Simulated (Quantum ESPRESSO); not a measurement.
# LiCl: deformation potentials from strained cells

Wanted: volume and shear deformation potentials of LiCl, with elastic constants from the same runs.

Main program and level: Quantum ESPRESSO 7.5; DFT LDA, scalar-relativistic, plane waves, PseudoDojo norm-conserving pseudopotentials.

Report form: the programs' logs are mostly left out.

The database entry behind the starting cell differs from later determinations by our own check (0.1 to 0.3 % short, probably kX units), so it need not match the best structure at ambient conditions.

## (1) The starting structure

The structure is cubic, space group Fm-3m (No. 225). The conventional cell has a = 5.130 Å, b = 5.130 Å, c = 5.130 Å, α = 90.00°, β = 90.00°, γ = 90.00°. Li has 6 Cl at 2.56 Å nearest. Cl has 6 Li at 2.56 Å nearest. Farther neighbours and most contacts between anions are not listed.

Structure file:

```cif
data_structure
_symmetry_space_group_name_H-M 'P 1'
_symmetry_Int_Tables_number 1
_cell_length_a 3.6271
_cell_length_b 3.6271
_cell_length_c 3.6271
_cell_angle_alpha 60.000
_cell_angle_beta 60.000
_cell_angle_gamma 60.000
_cell_volume 33.74
loop_
_atom_site_label
_atom_site_type_symbol
_atom_site_fract_x
_atom_site_fract_y
_atom_site_fract_z
_atom_site_occupancy
Li1 Li 0.00000 0.00000 0.00000 1
Cl2 Cl 0.50000 0.50000 0.50000 1
```

## (2) Ground state

The self-consistent density of the unstrained cell, on which its band runs build.

scf.in

```
 &control
    calculation='scf',
    prefix='x',
    outdir='./tmp',
    pseudo_dir='./pseudo',
    tprnfor=.true.,
    tstress=.true.,
 /
 &system
    ibrav=0,
    nat=2,
    ntyp=2,
    ecutwfc=74.0,
    occupations='fixed',
    nbnd=7,
 /
 &electrons
    conv_thr=1.0d-12,
    mixing_beta=0.7,
    electron_maxstep=100,
 /
ATOMIC_SPECIES
 Li      6.9400  Li.upf
 Cl     35.4500  Cl.upf
CELL_PARAMETERS angstrom
     0.000000000    2.564770000    2.564770000
     2.564770000    0.000000000    2.564770000
     2.564770000    2.564770000    0.000000000
ATOMIC_POSITIONS crystal
 Li     0.000000000   0.000000000   0.000000000
 Cl     0.500000000   0.500000000   0.500000000
K_POINTS automatic
 8 8 8 0 0 0
```

On the command line:

```console
$ OMP_NUM_THREADS=1 mpirun -n 4 pw.x -nk 4 -in scf.in > scf.out
```

Elapsed: 4.4 s, on 4 MPI ranks of Intel Xeon Platinum 8259CL at 2.50GHz (Skylake/Cascade Lake), shared host; peak memory 0.08 GiB; 17 s of CPU time.

This step gave:

```
free energy                  : -643.6404 eV
energy per atom              : -321.8202 eV
volume per atom              : 16.87 Å³
pressure                     : -3.251 GPa
gap on the ground-state mesh : 5.989 eV
```

At this level the gap is 5.99 eV on the k-mesh of the self-consistent run, which can miss the band edges.

## (3) Curvature at the band edges

The curvature is taken from levels at small steps around each extremum, in 13 directions and at two step lengths.

bands.in

```
 &control
  verbosity = 'high'
    calculation='bands',
    prefix='x',
    outdir='./tmp',
    pseudo_dir='./pseudo',
 /
 &system
  nbnd = 13
    ibrav=0,
    nat=2,
    ntyp=2,
    ecutwfc=74.0,
    occupations='fixed',
 /
 &electrons
  diago_full_acc = .true.
  diago_thr_init = 1.0d-9
    conv_thr=1.0d-12,
    mixing_beta=0.7,
    electron_maxstep=100,
 /
ATOMIC_SPECIES
 Li      6.9400  Li.upf
 Cl     35.4500  Cl.upf
CELL_PARAMETERS angstrom
     0.000000000    2.564770000    2.564770000
     2.564770000    0.000000000    2.564770000
     2.564770000    2.564770000    0.000000000
ATOMIC_POSITIONS crystal
 Li     0.000000000   0.000000000   0.000000000
 Cl     0.500000000   0.500000000   0.500000000
K_POINTS crystal
 159
   0.000000000  0.000000000  0.000000000 1
   0.000000000  0.003265567  0.003265567 1
   0.003265567  0.000000000  0.003265567 1
   0.003265567  0.003265567  0.000000000 1
   0.002309104  0.002309104  0.004618209 1
  -0.002309104  0.002309104  0.000000000 1
   0.002309104  0.004618209  0.002309104 1
  -0.002309104  0.000000000  0.002309104 1
      [... 151 more points cut here ...]
```

On the command line:

```console
$ OMP_NUM_THREADS=1 mpirun -n 4 pw.x -nk 4 -in bands.in > bands.out
```

Elapsed: 23 s, on 4 MPI ranks; peak memory 0.09 GiB; 92 s of CPU time.

Numbers from this step:

```yaml
gap: 5.984 eV
least_direct_gap_at_the_extrema: 5.989 eV
```

Principal masses from central differences at 0.008 and 0.03 1/Å; none where several bands meet, where no mass tensor could be fitted or where the gap at the point is too small for a parabola; 0.04 and 0.08 1/Å away from Γ, extrapolated to zero step, since the plane-wave count jumps with k. Band extrema:

```tsv
band	point	k1	k2	k3	valleys in the zone	degeneracy	E - E_VBM (eV)	direct gap there (eV)	m1 (m_e)	m2 (m_e)	m3 (m_e)	DOS mass of one valley (m_e)	conductivity mass (m_e)	non-parabolicity (1/eV)
conduction	Γ	0	0	0	1	1	5.984	5.989	0.457	0.457	0.457	0.457	0.457	-
conduction	L	0	0	0.5	4	1	6.391	6.655	0.336	0.336	1.3	0.527	0.446	-
valence	Γ-K 0.20	0	0.0766	-0.0766	12	1	0	6.481	0.579	2	14.7	2.57	1.31	-
```

The refined gap is 5.984 eV, 5 meV under the value on the ground-state mesh, which misses an extremum.

## (4) Ground state of the strained cell: uniform, +1 %

Uniform scaling of the cell gives the volume potentials and the stiffness against it.

The cell differs from the one that the last finished run ended in (a 3.627 → 3.663 Å, b 3.627 → 3.663 Å, c 3.627 → 3.663 Å).

scf.in: that of step 2 with these lines changed.

```diff
@@ -17,3 +17,3 @@
  &electrons
-    conv_thr=1.0d-12,
+    conv_thr=1.0d-10,
     mixing_beta=0.7,
@@ -25,5 +25,5 @@
 CELL_PARAMETERS angstrom
-     0.000000000    2.564770000    2.564770000
-     2.564770000    0.000000000    2.564770000
-     2.564770000    2.564770000    0.000000000
+     0.000000000    2.590417700    2.590417700
+     2.590417700    0.000000000    2.590417700
+     2.590417700    2.590417700    0.000000000
 ATOMIC_POSITIONS crystal
@@ -32,2 +32,2 @@
 K_POINTS automatic
- 8 8 8 0 0 0
+ 6 6 6 0 0 0
```

On the command line:

```console
$ OMP_NUM_THREADS=1 mpirun -n 4 pw.x -nk 4 -in scf.in > scf.out
```

The job ended after 2.6 s (4 MPI ranks; peak memory 0.38 GiB).

A gap read on the k-mesh alone can miss the band edges.

## (5) Strained cell: uniform, +1 %

The levels at the band extrema in this cell.

bands.in

```
 &control
  verbosity = 'high'
    calculation='bands',
    prefix='x',
    outdir='./tmp',
    pseudo_dir='./pseudo',
 /
 &system
  nbnd = 11
    ibrav=0,
    nat=2,
    ntyp=2,
    ecutwfc=74.0,
    occupations='fixed',
 /
 &electrons
  diago_full_acc = .true.
  diago_thr_init = 1.0d-9
    conv_thr=1.0d-10,
    mixing_beta=0.7,
    electron_maxstep=100,
 /
ATOMIC_SPECIES
 Li      6.9400  Li.upf
 Cl     35.4500  Cl.upf
CELL_PARAMETERS angstrom
     0.000000000    2.590417700    2.590417700
     2.590417700    0.000000000    2.590417700
     2.590417700    2.590417700    0.000000000
ATOMIC_POSITIONS crystal
 Li     0.000000000   0.000000000   0.000000000
 Cl     0.500000000   0.500000000   0.500000000
K_POINTS crystal
 11
   0.000000000  0.000000000  0.000000000 1
   0.000000000  0.500000000  0.000000000 1
   0.500000000  0.000000000  0.000000000 1
   0.000000000  0.000000000  0.500000000 1
   0.500000000  0.500000000  0.500000000 1
   0.000000000 -0.076614393  0.076614393 1
  -0.076614393  0.000000000  0.076614393 1
  -0.076614393  0.076614393  0.000000000 1
  -0.076614393 -0.153228785 -0.076614393 1
  -0.076614393 -0.076614393 -0.153228785 1
  -0.153228785 -0.076614393 -0.076614393 1
```

On the command line:

```console
$ OMP_NUM_THREADS=1 mpirun -n 4 pw.x -nk 4 -in bands.in > bands.out
```

Wall time 2.4 s (4 MPI ranks); peak memory 0.38 GiB; 8.7 s of CPU time.

From the highest filled level of the list; bands 1 to 5 are filled. Levels at the listed points:

```tsv
k1	k2	k3	band 3 (eV)	band 4 (eV)	band 5 (eV)	band 6 (eV)	band 7 (eV)	band 8 (eV)
0	0	0	-0.0042	-0.0042	-0.0042	5.817	11.55	11.55
0	0.5	0	-2.779	-0.2506	-0.2506	6.36	9.131	9.131
0.5	0	0	-2.779	-0.2506	-0.2506	6.36	9.131	9.131
0	0	0.5	-2.779	-0.2506	-0.2506	6.36	9.131	9.131
0.5	0.5	0.5	-2.779	-0.2506	-0.2506	6.36	9.131	9.131
0	-0.0766	0.0766	-0.4801	-0.1499	0	6.31	10.73	11.36
-0.0766	0	0.0766	-0.4801	-0.1499	0	6.31	10.73	11.36
-0.0766	0.0766	0	-0.4801	-0.1499	0	6.31	10.73	11.36
-0.0766	-0.1532	-0.0766	-0.4801	-0.1499	0	6.31	10.73	11.36
-0.0766	-0.0766	-0.1532	-0.4801	-0.1499	0	6.31	10.73	11.36
-0.1532	-0.0766	-0.0766	-0.4801	-0.1499	0	6.31	10.73	11.36
```

## (6) Ground state of the strained cell: uniform, -1 %

The same strain reversed: the difference of the two runs gives the linear term.

The cell differs from the one that the last finished run ended in (a 3.663 → 3.591 Å, b 3.663 → 3.591 Å, c 3.663 → 3.591 Å).

scf.in: that of step 4 with these lines changed.

```diff
@@ -25,5 +25,5 @@
 CELL_PARAMETERS angstrom
-     0.000000000    2.590417700    2.590417700
-     2.590417700    0.000000000    2.590417700
-     2.590417700    2.590417700    0.000000000
+     0.000000000    2.539122300    2.539122300
+     2.539122300    0.000000000    2.539122300
+     2.539122300    2.539122300    0.000000000
 ATOMIC_POSITIONS crystal
```

On the command line:

```console
$ OMP_NUM_THREADS=1 mpirun -n 4 pw.x -nk 4 -in scf.in > scf.out
```

Elapsed: 2.6 s, on 4 MPI ranks; peak memory 0.38 GiB.

The run ends at a pressure of -2.40 GPa.

## (7) Strained cell: uniform, -1 %

bands.in: that of step 5 with these lines changed.

```diff
@@ -26,5 +26,5 @@
 CELL_PARAMETERS angstrom
-     0.000000000    2.590417700    2.590417700
-     2.590417700    0.000000000    2.590417700
-     2.590417700    2.590417700    0.000000000
+     0.000000000    2.539122300    2.539122300
+     2.539122300    0.000000000    2.539122300
+     2.539122300    2.539122300    0.000000000
 ATOMIC_POSITIONS crystal
```

On the command line:

```console
$ OMP_NUM_THREADS=1 mpirun -n 4 pw.x -nk 4 -in bands.in > bands.out
```

The job ended after 2.5 s (4 MPI ranks; peak memory 0.38 GiB).

From the highest filled level of the list; bands 1 to 5 are filled. Levels at the listed points:

```tsv
k1	k2	k3	band 3 (eV)	band 4 (eV)	band 5 (eV)	band 6 (eV)	band 7 (eV)	band 8 (eV)
0	0	0	-0.0051	-0.0051	-0.0051	6.161	11.6	11.6
0	0.5	0	-3.023	-0.2771	-0.2771	6.422	9.151	9.151
0.5	0	0	-3.023	-0.2771	-0.2771	6.422	9.151	9.151
0	0	0.5	-3.023	-0.2771	-0.2771	6.422	9.151	9.151
0.5	0.5	0.5	-3.023	-0.2771	-0.2771	6.422	9.151	9.151
0	-0.0766	0.0766	-0.5176	-0.1683	0	6.66	10.79	11.48
-0.0766	0	0.0766	-0.5176	-0.1683	0	6.66	10.79	11.48
-0.0766	0.0766	0	-0.5176	-0.1683	0	6.66	10.79	11.48
-0.0766	-0.1532	-0.0766	-0.5176	-0.1683	0	6.66	10.79	11.48
-0.0766	-0.0766	-0.1532	-0.5176	-0.1683	0	6.66	10.79	11.48
-0.1532	-0.0766	-0.0766	-0.5176	-0.1683	0	6.66	10.79	11.48
```

## (8) Ground state of the strained cell: along z, +1 %

A stretch along z lowers the symmetry: it can split degenerate edges and shift valleys on the z axis against those on x and y.

The cell differs from the one that the last finished run ended in (a 3.591 → 3.645 Å, b 3.591 → 3.645 Å, c 3.591 → 3.627 Å, γ 60.0 → 59.7°).

scf.in: that of step 6 with these lines changed.

```diff
@@ -25,5 +25,5 @@
 CELL_PARAMETERS angstrom
-     0.000000000    2.539122300    2.539122300
-     2.539122300    0.000000000    2.539122300
-     2.539122300    2.539122300    0.000000000
+     0.000000000    2.564770000    2.590417700
+     2.564770000    0.000000000    2.590417700
+     2.564770000    2.564770000    0.000000000
 ATOMIC_POSITIONS crystal
```

On the command line:

```console
$ OMP_NUM_THREADS=1 mpirun -n 4 pw.x -nk 4 -in scf.in > scf.out
```

Run time: 3.6 s. Hardware: 4 MPI ranks; peak memory 0.38 GiB; 14 s of CPU time.

The run ends at a pressure of -3.49 GPa.

## (9) Strained cell: along z, +1 %

bands.in: that of step 7 with these lines changed.

```diff
@@ -26,5 +26,5 @@
 CELL_PARAMETERS angstrom
-     0.000000000    2.539122300    2.539122300
-     2.539122300    0.000000000    2.539122300
-     2.539122300    2.539122300    0.000000000
+     0.000000000    2.564770000    2.590417700
+     2.564770000    0.000000000    2.590417700
+     2.564770000    2.564770000    0.000000000
 ATOMIC_POSITIONS crystal
```

On the command line:

```console
$ OMP_NUM_THREADS=1 mpirun -n 4 pw.x -nk 4 -in bands.in > bands.out
```

The job ended after 2.8 s (4 MPI ranks; peak memory 0.38 GiB; 11 s of CPU time).

From the highest filled level of the list; bands 1 to 5 are filled. Levels at the listed points:

```tsv
k1	k2	k3	band 3 (eV)	band 4 (eV)	band 5 (eV)	band 6 (eV)	band 7 (eV)	band 8 (eV)
0	0	0	-0.0276	-0.0276	0	5.914	11.5	11.59
0	0.5	0	-2.872	-0.2855	-0.2603	6.367	9.088	9.165
0.5	0	0	-2.872	-0.2855	-0.2603	6.367	9.088	9.165
0	0	0.5	-2.872	-0.2855	-0.2603	6.367	9.088	9.165
0.5	0.5	0.5	-2.872	-0.2855	-0.2603	6.367	9.088	9.165
0	-0.0766	0.0766	-0.4996	-0.1794	-0.0107	6.409	10.75	11.39
-0.0766	0	0.0766	-0.4996	-0.1794	-0.0107	6.409	10.75	11.39
-0.0766	0.0766	0	-0.5199	-0.1501	-0.0198	6.41	10.73	11.36
-0.0766	-0.1532	-0.0766	-0.4996	-0.1794	-0.0107	6.409	10.75	11.39
-0.0766	-0.0766	-0.1532	-0.5199	-0.1501	-0.0198	6.41	10.73	11.36
-0.1532	-0.0766	-0.0766	-0.4996	-0.1794	-0.0107	6.409	10.75	11.39
```

## (10) Ground state of the strained cell: along z, -1 %

The cell differs from the one that the last finished run ended in (a 3.645 → 3.609 Å, b 3.645 → 3.609 Å, α 60.2 → 59.8°, β 60.2 → 59.8°, γ 59.7 → 60.3°).

scf.in: that of step 8 with these lines changed.

```diff
@@ -25,4 +25,4 @@
 CELL_PARAMETERS angstrom
-     0.000000000    2.564770000    2.590417700
-     2.564770000    0.000000000    2.590417700
+     0.000000000    2.564770000    2.539122300
+     2.564770000    0.000000000    2.539122300
      2.564770000    2.564770000    0.000000000
```

On the command line:

```console
$ OMP_NUM_THREADS=1 mpirun -n 4 pw.x -nk 4 -in scf.in > scf.out
```

Wall time 3.6 s (4 MPI ranks); peak memory 0.38 GiB; 14 s of CPU time.

The run ends at a pressure of -2.97 GPa.

## (11) Strained cell: along z, -1 %

bands.in: that of step 9 with these lines changed.

```diff
@@ -26,4 +26,4 @@
 CELL_PARAMETERS angstrom
-     0.000000000    2.564770000    2.590417700
-     2.564770000    0.000000000    2.590417700
+     0.000000000    2.564770000    2.539122300
+     2.564770000    0.000000000    2.539122300
      2.564770000    2.564770000    0.000000000
```

On the command line:

```console
$ OMP_NUM_THREADS=1 mpirun -n 4 pw.x -nk 4 -in bands.in > bands.out
```

The job ended after 2.8 s (4 MPI ranks; peak memory 0.38 GiB; 10 s of CPU time).

From the highest filled level of the list; bands 1 to 5 are filled. Levels at the listed points:

```tsv
k1	k2	k3	band 3 (eV)	band 4 (eV)	band 5 (eV)	band 6 (eV)	band 7 (eV)	band 8 (eV)
0	0	0	-0.0314	-0.0013	-0.0013	6.036	11.55	11.55
0	0.5	0	-2.946	-0.2874	-0.2614	6.395	9.1	9.181
0.5	0	0	-2.946	-0.2874	-0.2614	6.395	9.1	9.181
0	0	0.5	-2.946	-0.2874	-0.2614	6.395	9.1	9.181
0.5	0.5	0.5	-2.946	-0.2874	-0.2614	6.395	9.1	9.181
0	-0.0766	0.0766	-0.5188	-0.1579	-0.0096	6.533	10.76	11.41
-0.0766	0	0.0766	-0.5188	-0.1579	-0.0096	6.533	10.76	11.41
-0.0766	0.0766	0	-0.4969	-0.1895	0	6.533	10.78	11.46
-0.0766	-0.1532	-0.0766	-0.5188	-0.1579	-0.0096	6.533	10.76	11.41
-0.0766	-0.0766	-0.1532	-0.4969	-0.1895	0	6.533	10.78	11.46
-0.1532	-0.0766	-0.0766	-0.5188	-0.1579	-0.0096	6.533	10.76	11.41
```

## (12) Ground state of the strained cell: shear along [111], +1 %

A shear along [111] gives the trigonal potential and C44.

The cell differs from the one that the last finished run ended in (a 3.609 → 3.664 Å, b 3.609 → 3.664 Å, c 3.627 → 3.664 Å, α 59.8 → 58.7°, β 59.8 → 58.7°, γ 60.3 → 58.7°).

scf.in: that of step 10 with these lines changed.

```diff
@@ -25,5 +25,5 @@
 CELL_PARAMETERS angstrom
-     0.000000000    2.564770000    2.539122300
-     2.564770000    0.000000000    2.539122300
-     2.564770000    2.564770000    0.000000000
+     0.051295400    2.590417700    2.590417700
+     2.590417700    0.051295400    2.590417700
+     2.590417700    2.590417700    0.051295400
 ATOMIC_POSITIONS crystal
```

On the command line:

```console
$ OMP_NUM_THREADS=1 mpirun -n 4 pw.x -nk 4 -in scf.in > scf.out
```

Wall time 3.6 s (4 MPI ranks); peak memory 0.38 GiB.

The run ends at a pressure of -3.23 GPa.

## (13) Strained cell: shear along [111], +1 %

bands.in: that of step 11 with these lines changed.

```diff
@@ -26,5 +26,5 @@
 CELL_PARAMETERS angstrom
-     0.000000000    2.564770000    2.539122300
-     2.564770000    0.000000000    2.539122300
-     2.564770000    2.564770000    0.000000000
+     0.051295400    2.590417700    2.590417700
+     2.590417700    0.051295400    2.590417700
+     2.590417700    2.590417700    0.051295400
 ATOMIC_POSITIONS crystal
```

On the command line:

```console
$ OMP_NUM_THREADS=1 mpirun -n 4 pw.x -nk 4 -in bands.in > bands.out
```

The job ended after 2.5 s (4 MPI ranks; peak memory 0.38 GiB).

From the highest filled level of the list; bands 1 to 5 are filled. Levels at the listed points:

```tsv
k1	k2	k3	band 3 (eV)	band 4 (eV)	band 5 (eV)	band 6 (eV)	band 7 (eV)	band 8 (eV)
0	0	0	-0.1898	-0.0011	-0.0011	5.918	11.21	11.68
0	0.5	0	-2.951	-0.3989	-0.3073	6.278	8.9	9.145
0.5	0	0	-2.951	-0.3989	-0.3073	6.278	8.9	9.145
0	0	0.5	-2.951	-0.3989	-0.3073	6.278	8.9	9.145
0.5	0.5	0.5	-2.989	-0.2284	-0.2284	6.475	9.29	9.29
0	-0.0766	0.0766	-0.5177	-0.2559	-0.0748	6.408	10.8	11.3
-0.0766	0	0.0766	-0.5177	-0.2559	-0.0748	6.408	10.8	11.3
-0.0766	0.0766	0	-0.5177	-0.2559	-0.0748	6.408	10.8	11.3
-0.0766	-0.1532	-0.0766	-0.6177	-0.206	0	6.42	10.58	11.37
-0.0766	-0.0766	-0.1532	-0.6177	-0.206	0	6.42	10.58	11.37
-0.1532	-0.0766	-0.0766	-0.6177	-0.206	0	6.42	10.58	11.37
```

[end of part 1 of 2]

[Launcher and loader lines and one remark on files are left out of these logs.]

[Logs are printed without paths, hosts, clocks, repeated set-up lines and the standing remarks that a program may print on its own settings, such as how far it seeks lower states.]

[Hosts, paths, dates, database ids (printed as entryN), source tags and the programs' standing remarks are cut or masked in the printed files.]
